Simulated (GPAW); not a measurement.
# Near-edge structure at the Ti L₃ edge of KTiS2 (R-3m), part 3 of 3

What does one-electron theory with a core hole give for the Ti L₃ edge of KTiS2 (R-3m)?

GPAW 26.7.0; X-ray absorption from dipole matrix elements to empty bands, plane-wave PAW LDA.

So far. Step 5 (Spectrum with XCH, Ti atom 1): The total-energy difference is 456.08 eV. Two terms are added: -1.48 eV, since the hole is spin-paired here and a spin-polarised one costs that much less in the free atom (computed apart); −2.13 eV, a third of the tabulated L₂–L₃ splitting, since the scalar-relativistic hole is their mean. The photon energy is then 452.47 eV. The tabulated edge of the element is 453.8 eV. The functional leaves an error of a few eV in such absolute values.

## Step 8: Spectrum with XCH, Ti atom 1

A smaller cell brings the holes closer; here they are 3.7 Å apart.

Changed against the first core-hole run: supercell atoms from 16 to 4; the field's mesh follows (3×3×3 to 5×5×5).

The input, xas.py:

```python
import numpy as np
from ase import Atoms
from ase.parallel import parprint, paropen
from gpaw import GPAW, PW, FermiDirac, Mixer, MixerDif, setup_paths
from gpaw.test import gen
setup_paths.insert(0, '.')
gen('Ti', name='fch2p', xcname='LDA', corehole=(2, 1, 1), write_xml=True)
from gpaw.mpi import world
world.barrier()

atoms = Atoms('TiKS2',
    cell=[[1.83127795, 3.17186645, 0],
     [-1.83127795, 3.17186645, 0],
     [0, -2.11457764, 7.29687015]],
    scaled_positions=[[0, 0, 0],
     [0.5, 0.5, 0.5],
     [0.270526, 0.270526, 0.811578],
     [0.729474, 0.729474, 0.188422]],
    pbc=True)
atoms.calc = calc = GPAW(legacy_gpaw=True, mode=PW(430, force_complex_dtype=True), xc='LDA', setups={0: 'fch2p'},
    kpts={'size': (5, 5, 5), 'gamma': True}, occupations=FermiDirac(0.1),
    charge=-1, mixer=Mixer(0.1, 5, 50), maxiter=150,
    convergence={'density': 0.0001, 'eigenstates': 1e-6}, txt='scf.txt')
energy = atoms.get_potential_energy() + calc.get_reference_energy()
ef = calc.get_fermi_level()
out = dict(energy=energy, fermi=ef, forces=atoms.get_forces().tolist())
parprint(f'all-electron energy {energy:.4f} eV, Fermi level {ef:.4f} eV')
ev = np.array([[calc.get_eigenvalues(k, s) for k in range(len(calc.get_ibz_k_points()))] for s in range(calc.get_number_of_spins())])
out['homo'], out['lumo'], out['counts'] = ev[ev < ef].max(), ev[ev > ef].min(), sorted(set((ev < ef).sum((0, 2)).tolist()))
out['filled'] = (ev[:, 0] < ef).sum(1).tolist()

from ase.units import Ha
from gpaw.xas import dipole_matrix_elements
nb = int(calc.get_number_of_electrons() / 2) + 59
top, nb = nb, nb + 8 + nb // 12
nscf = calc.fixed_density(kpts={'size': (6, 6, 6), 'gamma': True}, nbands=nb,
    convergence={'bands': top, 'eigenstates': 1e-5}, maxiter=60, txt='nscf.txt')
cell = atoms.cell.array
ops = [cell.T @ U.T @ np.linalg.inv(cell.T) for U in nscf.wfs.kd.symmetry.op_scc]
E = np.arange(-6, 34, 0.1)
fwhm = np.interp(E, [4, 25], [0.9, 3.5])
Y, X, zero, highest = 0, 0, 1e9, 1e9
for spin in range(nscf.get_number_of_spins()):
    wfs = nscf.wfs
    A = dipole_matrix_elements(wfs.setups[0])
    eps = np.zeros((wfs.kd.nibzkpts, nb))
    d = np.zeros((3, A.shape[1], wfs.kd.nibzkpts, nb), complex)
    for kpt in wfs.kpt_u:
        if kpt.s == spin and 0 in kpt.P_ani:
            eps[kpt.k] = kpt.eps_n * Ha
            d[:, :, kpt.k] = (kpt.weight * wfs.nspins / 2) ** 0.5 * np.inner(A, kpt.P_ani[0])
    world.sum(eps)
    world.sum(d)
    T = np.einsum('amkn,bmkn->abkn', d, d.conj()).real
    T = sum(np.einsum('ai,ijkn,bj->abkn', R, T, R) for R in ops) / len(ops)
    empty = eps > ef
    zero, highest = min(zero, eps[empty].min()), min(highest, eps[:, top - 1].min())
    lines = [(eps, T, empty)] if spin == 0 else lines + [(eps, T, empty)]
for eps, T, empty in lines:
    f = np.einsum('aakn->akn', T).reshape(3, -1)
    x = eps.ravel() - zero
    w = np.interp(x, E, fwhm) / 2.35482
    g = np.exp(-0.5 * ((E[:, None] - x) / w) ** 2) / (w * (2 * np.pi) ** 0.5)
    Y = Y + (f * empty.ravel()) @ g.T
    X = X + (f * ~empty.ravel()) @ g.T
out.update(E=E.round(2).tolist(), xas=Y.tolist(), xes=X.tolist(), zero=zero, valid=highest - zero, nk=len(eps), nb=nb)
for i in range(0, len(E), 10):
    parprint(f'{E[i]:7.2f}', *(f'{v:10.3e}' for v in Y[:, i]))
import json
with paropen('out.json', 'w') as f:
    json.dump(out, f)
```

Command:

```sh
$ OMP_NUM_THREADS=1 mpirun -n 4 gpaw python xas.py
```

Numbers of over 12 decimals in the logs are rounded to 6 here.

Output:

```text
Input parameters:
  charge: -1
  convergence: {density: 0.0001,
                eigenstates: 1e-06}
  kpts: {gamma: True,
         size: (5, 5, 5)}
  maxiter: 150
  mixer: {backend: pulay,
          beta: 0.1,
          method: separate,
          nmaxold: 5,
          weight: 50}
  mode: {ecut: 430.0,
         force_complex_dtype: True,
         name: pw}
  occupations: {fixmagmom: False,
[...]
*d    :     0.301173
--------------------------------

Diagonalizing with gridspacing h=0.050

state   all-electron     PAW
-------------------------------
3s:      -2.935989    -2.936286
3p:      -2.056013    -2.056677
3d:      -0.698827    -0.699422
*f:                   -0.027292
-------------------------------
all-electron energy -60731.4499 eV, Fermi level 5.5166 eV
[...]
32.00  2.472e-04  2.472e-04  2.339e-04
  33.00  2.337e-04  2.337e-04  2.060e-04
[key lines of the parts left out:]
Converged after 19 iterations.
Dipole moment: (0.000000, 0.000000, -0.000000) |e|*Ang
Free energy:    -36.179189
Fermi level: 5.51664
```

It took 45 s on 4 MPI ranks of Arm Neoverse V2, shared host; peak memory 0.31 GiB.

These settings depart from the first run's and aren't meant as converged.

Against the first run the r.m.s. difference is 14 %. The highest intensity below 24 eV goes from 0.4 eV (7.24) to 0.3 eV (8.55).

```
E (eV)  first run  this run
  -2.0       0.00      0.00
  -0.5       1.12      1.24
   1.0       5.08      4.09
   2.5       1.18      1.06
   4.0       0.25      0.23
   5.5       0.27      0.23
   7.0       0.48      0.44
   8.5       0.68      0.62
  10.0       0.57      0.56
  11.5       0.35      0.38
  13.0       0.27      0.26
  14.5       0.28      0.27
  16.0       0.31      0.30
  17.5       0.35      0.35
  19.0       0.38      0.37
  20.5       0.35      0.37
  22.0       0.33      0.33
  23.5       0.39      0.36
  25.0       0.42      0.42
  26.5       0.42      0.42
  28.0       0.41      0.39
  29.5       0.41      0.40
  31.0       0.39      0.40
```

## Step 9: Reference energy of the supercell

The cell, mesh and cutoff change for the next run, so it gets a reference energy of its own.

The input, scf.py:

```python
import numpy as np
from ase import Atoms
from ase.parallel import parprint, paropen
from gpaw import GPAW, PW, FermiDirac, Mixer, MixerDif, setup_paths
from gpaw.test import gen
setup_paths.insert(0, '.')
gen('Ti', name='nch2p', xcname='LDA', corehole=(2, 1, 0), write_xml=True)
from gpaw.mpi import world
world.barrier()

atoms = Atoms('Ti4K4S8',
    cell=[[-3.6625559, 6.34373291, 0],
     [3.6625559, 6.34373291, 0],
     [3.6625559, 2.11457764, -7.29687015]],
    scaled_positions=[[0, 0, 0],
     [0.5, 0, 0],
     [0, 0.5, 0],
     [0.5, 0.5, 0],
     [0.5, 0, 0.5],
     [0, 0, 0.5],
     [0.5, 0.5, 0.5],
     [0, 0.5, 0.5],
     [0.729474, 0.541052, 0.188422],
     [0.229474, 0.541052, 0.188422],
     [0.729474, 0.041052, 0.188422],
     [0.229474, 0.041052, 0.188422],
     [0.270526, 0.458948, 0.811578],
     [0.770526, 0.458948, 0.811578],
     [0.270526, 0.958948, 0.811578],
     [0.770526, 0.958948, 0.811578]],
    pbc=True)
atoms.calc = calc = GPAW(legacy_gpaw=True, mode=PW(120, force_complex_dtype=True), xc='LDA', setups={0: 'nch2p'},
    kpts={'size': (3, 3, 3), 'gamma': True}, occupations=FermiDirac(0.1),
    charge=0, mixer=Mixer(0.1, 5, 50), maxiter=150,
    convergence={'density': 0.0001, 'eigenstates': 1e-6}, txt='scf.txt')
energy = atoms.get_potential_energy() + calc.get_reference_energy()
ef = calc.get_fermi_level()
out = dict(energy=energy, fermi=ef, forces=atoms.get_forces().tolist())
parprint(f'all-electron energy {energy:.4f} eV, Fermi level {ef:.4f} eV')
ev = np.array([[calc.get_eigenvalues(k, s) for k in range(len(calc.get_ibz_k_points()))] for s in range(calc.get_number_of_spins())])
out['homo'], out['lumo'], out['counts'] = ev[ev < ef].max(), ev[ev > ef].min(), sorted(set((ev < ef).sum((0, 2)).tolist()))
out['filled'] = (ev[:, 0] < ef).sum(1).tolist()
import json
with paropen('out.json', 'w') as f:
    json.dump(out, f)
```

Command:

```sh
$ OMP_NUM_THREADS=1 mpirun -n 4 gpaw python scf.py
```

Output:

```text
Input parameters:
  convergence: {density: 0.0001,
                eigenstates: 1e-06}
  kpts: {gamma: True,
         size: (3, 3, 3)}
  maxiter: 150
  mixer: {backend: pulay,
          beta: 0.1,
          method: separate,
          nmaxold: 5,
          weight: 50}
  mode: {ecut: 120.0,
         force_complex_dtype: True,
         name: pw}
  occupations: {fixmagmom: False,
                name: fermi-dirac,
[...]
warnings.warn('Using symmetrized grid: ({},{},{}).\n'.format(*N_c))
<dir> UserWarning: Using symmetrized grid: (24,24,24).

  warnings.warn('Using symmetrized grid: ({},{},{}).\n'.format(*N_c))
<dir> UserWarning: Using symmetrized grid: (24,24,24).

  warnings.warn('Using symmetrized grid: ({},{},{}).\n'.format(*N_c))
<dir> UserWarning: Using symmetrized grid: (24,24,24).

  warnings.warn('Using symmetrized grid: ({},{},{}).\n'.format(*N_c))
all-electron energy -244647.0542 eV, Fermi level 7.1737 eV
[key lines of the parts left out:]
Converged after 16 iterations.
Dipole moment: (-0.000000, -0.000000, 0.000000) |e|*Ang
Free energy:     +7.967648
Fermi level: 7.17369
```

Wall time 14 s (4 MPI ranks); peak memory 0.22 GiB; 54 s of CPU time.

The run finished; it serves as a test, and its numbers are not taken as the result.

## Step 10: Spectrum with XCH, Ti atom 1

This attempt departs from the first core-hole run: cutoff (eV) to 120.

Changes to xas.py since step 8:

```diff
@@ -10,13 +10,25 @@
 
-atoms = Atoms('TiKS2',
-    cell=[[1.83127795, 3.17186645, 0],
-     [-1.83127795, 3.17186645, 0],
-     [0, -2.11457764, 7.29687015]],
+atoms = Atoms('Ti4K4S8',
+    cell=[[-3.6625559, 6.34373291, 0],
+     [3.6625559, 6.34373291, 0],
+     [3.6625559, 2.11457764, -7.29687015]],
     scaled_positions=[[0, 0, 0],
+     [0.5, 0, 0],
+     [0, 0.5, 0],
+     [0.5, 0.5, 0],
+     [0.5, 0, 0.5],
+     [0, 0, 0.5],
      [0.5, 0.5, 0.5],
-     [0.270526, 0.270526, 0.811578],
-     [0.729474, 0.729474, 0.188422]],
+     [0, 0.5, 0.5],
+     [0.729474, 0.541052, 0.188422],
+     [0.229474, 0.541052, 0.188422],
+     [0.729474, 0.041052, 0.188422],
+     [0.229474, 0.041052, 0.188422],
+     [0.270526, 0.458948, 0.811578],
+     [0.770526, 0.458948, 0.811578],
+     [0.270526, 0.958948, 0.811578],
+     [0.770526, 0.958948, 0.811578]],
     pbc=True)
-atoms.calc = calc = GPAW(legacy_gpaw=True, mode=PW(430, force_complex_dtype=True), xc='LDA', setups={0: 'fch2p'},
-    kpts={'size': (5, 5, 5), 'gamma': True}, occupations=FermiDirac(0.1),
+atoms.calc = calc = GPAW(legacy_gpaw=True, mode=PW(120, force_complex_dtype=True), xc='LDA', setups={0: 'fch2p'},
+    kpts={'size': (3, 3, 3), 'gamma': True}, occupations=FermiDirac(0.1),
     charge=-1, mixer=Mixer(0.1, 5, 50), maxiter=150,
@@ -33,5 +45,5 @@
 from gpaw.xas import dipole_matrix_elements
-nb = int(calc.get_number_of_electrons() / 2) + 59
+nb = int(calc.get_number_of_electrons() / 2) + 224
 top, nb = nb, nb + 8 + nb // 12
-nscf = calc.fixed_density(kpts={'size': (6, 6, 6), 'gamma': True}, nbands=nb,
+nscf = calc.fixed_density(kpts={'size': (4, 4, 4), 'gamma': True}, nbands=nb,
     convergence={'bands': top, 'eigenstates': 1e-5}, maxiter=60, txt='nscf.txt')
```

Command:

```sh
$ OMP_NUM_THREADS=1 mpirun -n 4 gpaw python xas.py
```

Output:

```text
Input parameters:
  charge: -1
  convergence: {density: 0.0001,
                eigenstates: 1e-06}
  kpts: {gamma: True,
         size: (3, 3, 3)}
  maxiter: 150
  mixer: {backend: pulay,
          beta: 0.1,
          method: separate,
          nmaxold: 5,
          weight: 50}
  mode: {ecut: 120.0,
         force_complex_dtype: True,
         name: pw}
  occupations: {fixmagmom: False,
[...]
warnings.warn('Using symmetrized grid: ({},{},{}).\n'.format(*N_c))
<dir> UserWarning: Using symmetrized grid: (24,24,24).

  warnings.warn('Using symmetrized grid: ({},{},{}).\n'.format(*N_c))
<dir> UserWarning: Using symmetrized grid: (24,24,24).

  warnings.warn('Using symmetrized grid: ({},{},{}).\n'.format(*N_c))
all-electron energy -244180.0735 eV, Fermi level 6.9360 eV
[...]
32.00  1.662e-04  1.662e-04  1.684e-04
  33.00  1.558e-04  1.558e-04  1.520e-04
[key lines of the parts left out:]
Converged after 19 iterations.
Dipole moment: (-0.000000, -0.000000, 0.000000) |e|*Ang
Free energy:     +6.482944
Fermi level: 6.93605
```

Elapsed: 1.8 min, on 4 MPI ranks; peak memory 0.34 GiB; 7.2 min of CPU time.

The run finished. A setting was moved off its sound value on purpose, so it serves as a test and not as the result.

The fault put into the input: the cutoff is far too low.

The scaled spectrum changes by 38 % r.m.s. The highest intensity below 24 eV goes from 0.4 eV (7.24) to 1.3 eV (5.94).

```
E (eV)  first run  this run
  -2.0       0.00      0.00
  -0.5       1.12      0.41
   1.0       5.08      5.39
   2.5       1.18      2.77
   4.0       0.25      0.45
   5.5       0.27      0.31
   7.0       0.48      0.53
   8.5       0.68      0.68
  10.0       0.57      0.54
  11.5       0.35      0.46
  13.0       0.27      0.35
  14.5       0.28      0.32
  16.0       0.31      0.40
  17.5       0.35      0.47
  19.0       0.38      0.46
  20.5       0.35      0.40
  22.0       0.33      0.37
  23.5       0.39      0.40
  25.0       0.42      0.42
  26.5       0.42      0.43
  28.0       0.41      0.45
  29.5       0.41      0.45
  31.0       0.39      0.42
```

## Step 11: What the core hole does

Both curves are counted from their own zero, so only the shift of weight within the empty states shows.

```
E (eV)  no hole   XCH
  -2.0     0.00  0.00
  -1.0     0.03  0.06
   0.0     2.81  5.12
   1.0     5.79  5.08
   2.0     4.87  4.73
   3.0     1.23  0.31
   4.0     0.29  0.25
   5.0     0.25  0.23
   6.0     0.33  0.31
   7.0     0.52  0.48
   8.0     0.67  0.67
   9.0     0.65  0.64
  10.0     0.60  0.57
  11.0     0.46  0.44
  12.0     0.29  0.29
  13.0     0.26  0.27
  14.0     0.28  0.28
  15.0     0.29  0.29
  16.0     0.32  0.31
  17.0     0.34  0.34
  18.0     0.35  0.37
  19.0     0.36  0.38
  20.0     0.36  0.37
  21.0     0.33  0.33
  22.0     0.31  0.33
  23.0     0.34  0.37
  24.0     0.38  0.41
  25.0     0.41  0.42
  26.0     0.41  0.42
  27.0     0.39  0.41
  28.0     0.38  0.41
  29.0     0.39  0.41
  30.0     0.39  0.41
  31.0     0.38  0.39
```

With each curve scaled to its own mean, the area from −2 to 6 eV with the hole is 16.2 against 15.2, and the centre of weight from −1 to 20 eV moves by -0.4 eV (first and strongest maxima below 20 eV: 0.7 eV (6.79), 2.2 eV (5.09) and 8.2 eV (0.68) without the hole, 0.4 eV (7.24), 1.6 eV (6.41) and 8.3 eV (0.68) with it); the shape changes all the same, by 42 % r.m.s.

## Step 12: Results

```yaml
absorber_and_edge: Ti L₃, atom 1 of the ground-state input (counted from 1)
surroundings: 6 S at 2.52 Å (octahedral, site symmetry -3m)
highest_intensity_below_24_ev: 0.4 eV above the zero, height 7.24
photon_energy_of_the_zero_with_the_added_terms: 452.5 eV (raw 456.1 eV; uncertain by a few eV)
```

What this shows: The Ti L₃ edge of atom 1, with 6 S at 2.52 Å (octahedral, site symmetry -3m), has its highest intensity of the first 24 eV at 0.4 eV above the zero, near 453 eV in photon energy (uncertain by a few eV), 7.2 times the mean level of the first 20 eV (Gaussian full width 0.9 eV up to 4 eV, rising linearly to 3.5 eV at 25 eV). With each curve scaled to its own mean, the area from −2 to 6 eV with the hole is 16.2 against 15.2, and the centre of weight from −1 to 20 eV moves by -0.4 eV (first and strongest maxima below 20 eV: 0.7 eV (6.79), 2.2 eV (5.09) and 8.2 eV (0.68) without the hole, 0.4 eV (7.24), 1.6 eV (6.41) and 8.3 eV (0.68) with it); the shape changes all the same, by 42 % r.m.s. Changing the core hole from full to half alters the shape by 18 % r.m.s., a modest effect on the whole. A cell with holes 3.7 Å apart changes the curve by 14 % r.m.s. (14 % after the best shift). At the Ti L₃ edge of atom 1 polarisation matters most near 0.4 eV, where the curves differ by 2.5 on this scale. One-electron theory leaves out the 2p–3d multiplets that shape measured L edges of 3d elements, and the L₂ edge isn't added. The primitive cell holds an odd number of electrons, so a spin-paired run has to come out metallic; that is right for a metal, but some such compounds are magnetic or distorted insulators. The mesh is coarse (0.29 Å⁻¹ between points), so small maxima may be mesh ripples. Lifetime broadening is put in by hand, and intensities beyond about 20 eV depend on it and on the partial waves; weight that the partial waves miss at high energy is lost. The structure is a computed Materials Project entry and may be a hypothetical form.

[Banner, clock and machine lines of the logs are left out without a mark of their own.]

[Logs are printed without paths, hosts, clocks, repeated set-up lines and the standing remarks that a program may print on its own settings, such as how far it seeks lower states.]

[Hosts, paths, dates, database ids (printed as entryN), source tags and the programs' standing remarks are cut or masked in the printed files.]

[Lists of maxima count a maximum above −3 eV only where it reaches 4 % of the highest in the window and stands out from its surroundings by 2 % of it (1.5 % where it reaches 55 %); shoulders and weaker maxima are passed over, and of the rest the first, up to two pre-edge ones and the few strongest are named.]
